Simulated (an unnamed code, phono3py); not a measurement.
# LiH (Fm-3m): solver, mesh and scattering choices in phono3py, part 2 of 2

The second- and third-order constants of LiH come from an earlier supercell run; what does phono3py make of them?

What experiment has found for this phase:
- thermal conductivity 15 W/m/K near room temperature (given in “Combining the AFLOW GIBBS and Elastic Libraries to efficiently and robustly screen thermo-mechanical properties of solids”, 2017, arXiv:1611.05714)
- thermal conductivity 15 W/m/K near room temperature (given in “Predicting the lattice thermal conductivity of solids by solving the Boltzmann transport equation: AFLOW - AAPL an automated, accurate and efficient framework”, 2017, arXiv:1611.05481)

phono3py 4.10.0; DFT LDA, scalar-relativistic, plane waves, PAW; PAW set soft_1; phono3py on the unnamed code's force constants.

So far, κ at 300 K (W/m/K): step 2 (relaxation-time solution) 29.0; step 4 (q-mesh of the transport sums 5×5×5) 21.8; step 5 (q-mesh of the transport sums 9×9×9) 25.1; step 6 (q-mesh of the transport sums 13×13×13) 27.6; step 7 (q-mesh of the transport sums 19×19×19) 28.8.

The database entry behind the starting cell differs from later determinations by our own check (the deuteride, about 0.2 % short), so it need not match the best structure at ambient conditions.

## Step 9: Two-phonon phase space, third order supercell 4×4×4, supercell 8×8×8

The two-phonon density of states counts the channels open to a mode, without matrix elements.

This step: DFT LDA, scalar-relativistic, plane waves, PAW; PAW set soft_1; phono3py on the unnamed code's force constants (phono3py 4.10.0).

Contents of phono3py.yaml:

```yaml
phono3py:
  version: "4.10.0"
  frequency_unit_conversion_factor: 15.633302
  symmetry_tolerance: 1.00000e-05

physical_unit:
  atomic_mass: "AMU"
  length: "angstrom"

space_group:
  type: "Fm-3m"
  number: 225
  Hall_symbol: "-F 4 2 3"

primitive_matrix:
- [  1.000000000000000,  0.000000000000000,  0.000000000000000 ]
- [  0.000000000000000,  1.000000000000000,  0.000000000000000 ]
- [  0.000000000000000,  0.000000000000000,  1.000000000000000 ]

supercell_matrix:
- [   4,   0,   0 ]
- [   0,   4,   0 ]
- [   0,   0,   4 ]

# [primitive_cell block left out]
unit_cell:
  lattice:
  - [     0.000000000000000,     1.954175606400000,     1.954175606400000 ] # a
  - [     1.954175606400000,     0.000000000000000,     1.954175606400000 ] # b
  - [     1.954175606400000,     1.954175606400000,     0.000000000000000 ] # c
  points:
  - symbol: Li # 1
    coordinates: [  0.000000000000000,  0.000000000000000,  0.000000000000000 ]
    mass: 6.940000
    reduced_to: 1
  - symbol: H # 2
    coordinates: [  0.500000000000000,  0.500000000000000,  0.500000000000000 ]
    mass: 1.008000
    reduced_to: 2

# [supercell block left out]
phonon_supercell_matrix:
- [   8,   0,   0 ]
- [   0,   8,   0 ]
- [   0,   0,   8 ]

# [phonon_primitive_cell block left out]
# [phonon_supercell block left out]
nac:
  born_effective_charge:
  - # 1 (Li)
    - [  1.024697945446324,  0.000000000000000,  0.000000000000000 ]
    - [  0.000000000000000,  1.024697945446325,  0.000000000000000 ]
    - [  0.000000000000000,  0.000000000000000,  1.024697945446324 ]
  - # 2 (H)
    - [ -1.024697945446324,  0.000000000000000,  0.000000000000000 ]
    - [  0.000000000000000, -1.024697945446325,  0.000000000000000 ]
    - [  0.000000000000000,  0.000000000000000, -1.024697945446324 ]
  dielectric_constant:
    - [  4.980948560506002,  0.000000000000000,  0.000000000000000 ]
    - [  0.000000000000000,  4.980948560506002,  0.000000000000000 ]
    - [  0.000000000000000,  0.000000000000000,  4.980948560506002 ]
  unit_conversion_factor: 14.399645
```

Launch:

```console
$ phono3py phono3py.yaml --mesh 31 31 31 --jdos --gp 0 --num-freq-points 80
```

The program printed:

```text
[banner, memory and clock lines left out]
Rust backend (phonors) using rayon (8 threads).
Running in phono3py.load mode.
Spglib version 2.8.0
----------------------------- General settings -----------------------------
Run mode: jdos
HDF5 data compression filter: gzip
Crystal structure was read from "phono3py.yaml".
Supercell (dim): [4 4 4]
Phonon supercell (dim-fc2): [8 8 8]
Primitive matrix:
  [1. 0. 0.]
  [0. 1. 0.]
  [0. 0. 1.]
Spacegroup: Fm-3m (225)
Use -v option to watch primitive cell, unit cell, and supercell structures.
NAC parameters were read from "phono3py.yaml".
fc3 was read from "fc3.hdf5".
fc2 was read from "fc2.hdf5".
----------------------------- Force constants ------------------------------
Max drift of fc3: -0.00000000 (yyy) -0.00000000 (yyy) -0.00000000 (yyy)
Max drift of fc2: 0.00000000 (xx) 0.00000000 (xx)
--------------------------- Calculation settings ---------------------------
Non-analytical term correction (NAC): True
NAC unit conversion factor:  14.39964
BZ integration: Tetrahedron-method
Cutoff frequency: 0.01
Number of frequency sampling points: 80
Mesh sampling: [ 31 31 31 ]
Generating grid system ... [ 31 31 31 ]
  PRB 50, 13035(R) (1994), PRB 55, 10355 (1997)
  G-cutoff distance: 1.69, Number of G-points: 307, Lambda: 0.39
--------------------------------- Joint DOS ---------------------------------
Running harmonic phonon calculations...
======================= Grid point 0 (1/1) =======================
q-point: ( 0.00  0.00  0.00)
Number of triplets: 816
Frequency
   0.000
   0.000
   0.000
  19.365
  19.365
  19.365
Tetrahedron method is used.
Calculations at 80 frequency points are divided into 8 batches.
1/8: [ 1  2  3  4  5  6  7  8  9 10]
2/8: [11 12 13 14 15 16 17 18 19 20]
3/8: [21 22 23 24 25 26 27 28 29 30]
4/8: [31 32 33 34 35 36 37 38 39 40]
5/8: [41 42 43 44 45 46 47 48 49 50]
6/8: [51 52 53 54 55 56 57 58 59 60]
7/8: [61 62 63 64 65 66 67 68 69 70]
8/8: [71 72 73 74 75 76 77 78 79 80]
JDOS is written into "jdos-m313131-g0.dat".
```

The job ended after 13 s (8 threads of Arm Neoverse V2, shared host; peak memory 0.59 GiB).

Table of joint density of states at Gamma by frequency; read off at these points:

```csv
frequency (THz),absorption class (1/THz),decay class (1/THz)
0.0,0,0
0.8,2.4,1.7e-4
1.7,1.39,6.7e-4
3.4,2.06,0.00419
5.1,1.42,0.0103
7.6,0.494,0.0271
9.3,0.379,0.0453
11.0,0.699,0.0722
11.8,1.67,0.0900
12.7,1.10,0.112
14.3,0.675,0.175
16.0,6.22,0.281
17.7,1.30,0.531
19.4,0.510,0.776
21.9,0.715,0.727
23.6,0.489,1.34
25.3,0.249,0.165
27.0,0.124,0.307
28.7,0.0564,0.278
30.4,0.0184,0.347
32.1,0,0.517
34.6,0,1.36
36.3,0,1.35
38.0,0,1.12
39.7,0,1.8
41.4,0,2.56
43.0,0,0.285
44.7,0,0.886
47.3,0,0.299
49.0,0,0.309
50.6,0,0.654
52.3,0,0.508
54.0,0,0.434
55.7,0,0.529
57.4,0,1.18
59.1,0,0.0365
61.6,0,0.139
63.3,0,0.180
65.0,0,0.163
66.7,0,0
```

The most distinct maxima of the joint density of states at Gamma (absorption class) lie at 0.8, 3.4, 11.8 and 16.0 THz, the highest at 16.0 THz.

## Step 10: An input with a fault, third order supercell 4×4×4, supercell 8×8×8

This input was changed on purpose, to see how the program answers.

phono3py.yaml is that of step 9.

Launch:

```console
$ phono3py phono3py.yaml --mesh 11 11 11 --br --sigma 0.001 --ts 300
```

The program printed:

```text
[banner, memory and clock lines left out]
Rust backend (phonors) using rayon (8 threads).
Running in phono3py.load mode.
Spglib version 2.8.0
----------------------------- General settings -----------------------------
Run mode: conductivity-RTA
HDF5 data compression filter: gzip
Crystal structure was read from "phono3py.yaml".
Supercell (dim): [4 4 4]
Phonon supercell (dim-fc2): [8 8 8]
Primitive matrix:
  [1. 0. 0.]
  [0. 1. 0.]
  [0. 0. 1.]
Spacegroup: Fm-3m (225)
Use -v option to watch primitive cell, unit cell, and supercell structures.
NAC parameters were read from "phono3py.yaml".
fc3 was read from "fc3.hdf5".
fc2 was read from "fc2.hdf5".
----------------------------- Force constants ------------------------------
Max drift of fc3: -0.00000000 (yyy) -0.00000000 (yyy) -0.00000000 (yyy)
Max drift of fc2: 0.00000000 (xx) 0.00000000 (xx)
--------------------------- Calculation settings ---------------------------
Non-analytical term correction (NAC): True
NAC unit conversion factor:  14.39964
BZ integration: Smearing=0.001
Temperature:  300.0
Cutoff frequency: 0.01
Mesh sampling: [ 11 11 11 ]
Generating grid system ... [ 11 11 11 ]
fc3-r2q-transformation over three atoms: True
--------------------------- Phonon calculations ----------------------------
  PRB 50, 13035(R) (1994), PRB 55, 10355 (1997)
  G-cutoff distance: 1.69, Number of G-points: 307, Lambda: 0.39
Running harmonic phonon calculations...
-------------------- Lattice thermal conductivity (RTA) --------------------
Running heat capacity calculations...
Running velocity calculations...
======================= Grid point 0 (1/56) =======================
q-point: ( 0.00  0.00  0.00)
Boundary mean free path (millimeter): 1000.000
Number of triplets: 56
Frequency     group velocity (x, y, z)     |gv|
   0.000   (   0.000    0.000    0.000)    0.000
   0.000   (   0.000    0.000    0.000)    0.000
   0.000   (   0.000    0.000    0.000)    0.000
  19.365   (   0.000    0.000    0.000)    0.000
  19.365   (   0.000    0.000    0.000)    0.000
  19.365   (   0.000    0.000    0.000)    0.000
======================= Grid point 1 (2/56) =======================
q-point: ( 0.09  0.00  0.00)
Boundary mean free path (millimeter): 1000.000
Number of triplets: 146
Frequency     group velocity (x, y, z)     |gv|
   2.826   ( -37.290   37.290   37.290)   64.588
   2.826   ( -37.290   37.290   37.290)   64.588
   4.412   ( -61.163   61.163   61.163)  105.937
  20.370   ( -25.447   25.447   25.447)   44.075
  20.370   ( -25.447   25.447   25.447)   44.075
  33.045   (  -2.990    2.990    2.990)    5.179
[53 grid points left out]
======================= Grid point 310 (56/56) =======================
q-point: (-0.27  0.45  0.18)
Boundary mean free path (millimeter): 1000.000
Number of triplets: 366
Frequency     group velocity (x, y, z)     |gv|
  10.801   (  22.792    6.709   -0.000)   23.759
  12.230   (   5.178  -19.023    0.000)   19.715
  12.233   ( -25.037   15.729    0.000)   29.568
  26.964   (  25.269   10.674   -0.000)   27.431
  28.795   ( -27.844   27.237    0.000)   38.951
  29.048   (   9.345  -32.751    0.000)   34.058
=================== End of collection of collisions ===================
----------- Thermal conductivity (W/m-k) for sigma=0.001 -----------
#  T(K)        xx         yy         zz         yz         xz         xy
  300.0  228477388.355 228477388.355 228477388.355     -0.000      0.000      0.000

Thermal conductivity related properties and sigma 0.001
were written into "kappa-m111111-s0.001.hdf5".
Summary of calculation was written in "phono3py.yaml".
```

Elapsed: 16 s, on 8 threads; peak memory 0.59 GiB; 41 s of CPU time.

The run finished. A setting was moved off its sound value on purpose, so it serves as a test and not as the result.

The fault put into the input: a Gaussian far narrower than the mesh, no isotopes, with which κ at 300 K comes out at 2.3e8 W/(m K).

## Step 11: Summary of results

```yaml
kappa_at_300_k_rta_natural_isotopes_mesh_27x27x27: 29.0 W/m/K
```

What this shows: On these constants κ of LiH at 300 K is 29.0 W/(m K) in the base run, by relaxation time. On the same constants and mesh the unnamed code's figure, which includes its coherence part, and phono3py's, which doesn't, differ by up to 1.9 %; no usable coherence part from phono3py is at hand on this mesh. The last step of the mesh series (13 to 19) moves κ at 300 K by +4.4 %, while the coarsest mesh gives 76 % of the densest value. Normal processes make 63 % of the three-phonon scattering at 300 K, weighting modes by their heat capacity. A measured thermal conductivity near room temperature is 15 W/m/K (arXiv:1611.05714); the calculated 29.0 W/m/K differs by +93 %. The relaxed cell is 12 % smaller in volume than the database cell, which stiffens most phonons and usually raises κ; no run here tested that. Four-phonon, defect and boundary scattering, which are left out, would lower the calculated value; thermal expansion is left out too. The PAW files were made for PBE and are used here under another functional, for which the program regenerates the frozen cores. The cell of these runs is 12 % smaller in volume than the database cell; frequencies and all that rests on them shift with it.

[Logs are printed without paths, hosts, clocks, repeated set-up lines and the standing remarks that a program may print on its own settings, such as how far it seeks lower states.]

[Hosts, paths, dates, database ids (printed as entryN), source tags and the programs' standing remarks are cut or masked in the printed files.]

[A step with changed settings may run another functional than the one named; its input shows which.]

[Pressures of single members of a volume series are the stress at the run's cutoff; with an incomplete basis they can lie off −dE/dV of the same runs, and they are not shown converged.]
